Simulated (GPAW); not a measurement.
In2O3 (R-3c), treated twice.

```xyz
10
Lattice="2.7435 1.5840 4.8367 -2.7435 1.5840 4.8367 0.0000 -3.1679 4.8367" Properties=species:S:1:pos:R:3 pbc="T T T"
In    0.0000    0.0000    5.1846
In    0.0000    0.0000    2.0704
In    0.0000    0.0000    9.3254
In    0.0000    0.0000   12.4396
O    -1.1084    1.5840    8.4642
O    -0.8176   -1.7519    8.4642
O     1.9259    0.1679    8.4642
O     1.1084   -1.5840    6.0458
O     0.8176    1.7519    6.0458
O    -1.9259   -0.1679    6.0458
```

The cell and positions come from the Crystallography Open Database and are kept as given unless a step says otherwise. This is not the form that In2O3 usually takes at ambient conditions.

The first (GPAW, G0W0 on LDA, PAW, 4×4×4 mesh, 150 bands, screening to 65 eV, Godby-Needs plasmon pole) moved the gap on the mesh from 1.19 eV to 2.46 eV.

Q: What gap does the second give (GPAW, G0W0 with rALDA vertex on LDA, PAW, 4×4×4 mesh, 69 bands, screening to 39 eV, Godby-Needs plasmon pole)?

3.06 eV, that is +0.60 eV from the first. 

These stock PAW sets were not made for GW.

In the G0W0 with rALDA vertex run levels were corrected at 2 k points alone, so a gap called «on the mesh» is the least over those, and an edge elsewhere would be missed.

Wall times in the study that this comes from, which may hold more runs than are used here (GPAW, LDA, In2O3, 10 atoms, k-mesh 4×4×4, cutoff 600 eV), all on 4 MPI ranks of Arm Neoverse V1, shared host:

| run | bands | screening cutoff | frequencies | wall time |
| --- | --- | --- | --- | --- |
| states at fixed density | 160 | – | – | 2.5 min |
| GW | 150 | 65 eV | plasmon pole | 23 min |
| GW | 69 | 39 eV | plasmon pole | 5.5 min |

Each time is that of one step. Some steps read the files of earlier runs, which need not all be listed here.

[Paths, hosts, dates, memory and timing lines, banners, echoed tables and standing remarks are left out of the program output.]

[Logs are printed without paths, hosts, clocks, repeated set-up lines and the standing remarks that a program may print on its own settings, such as how far it seeks lower states.]

[Runs of the session that timed out or met a known fault of the program may be left out.]

[Hosts, paths, dates, database ids (printed as entryN), source tags and the programs' standing remarks are cut or masked in the printed files.]
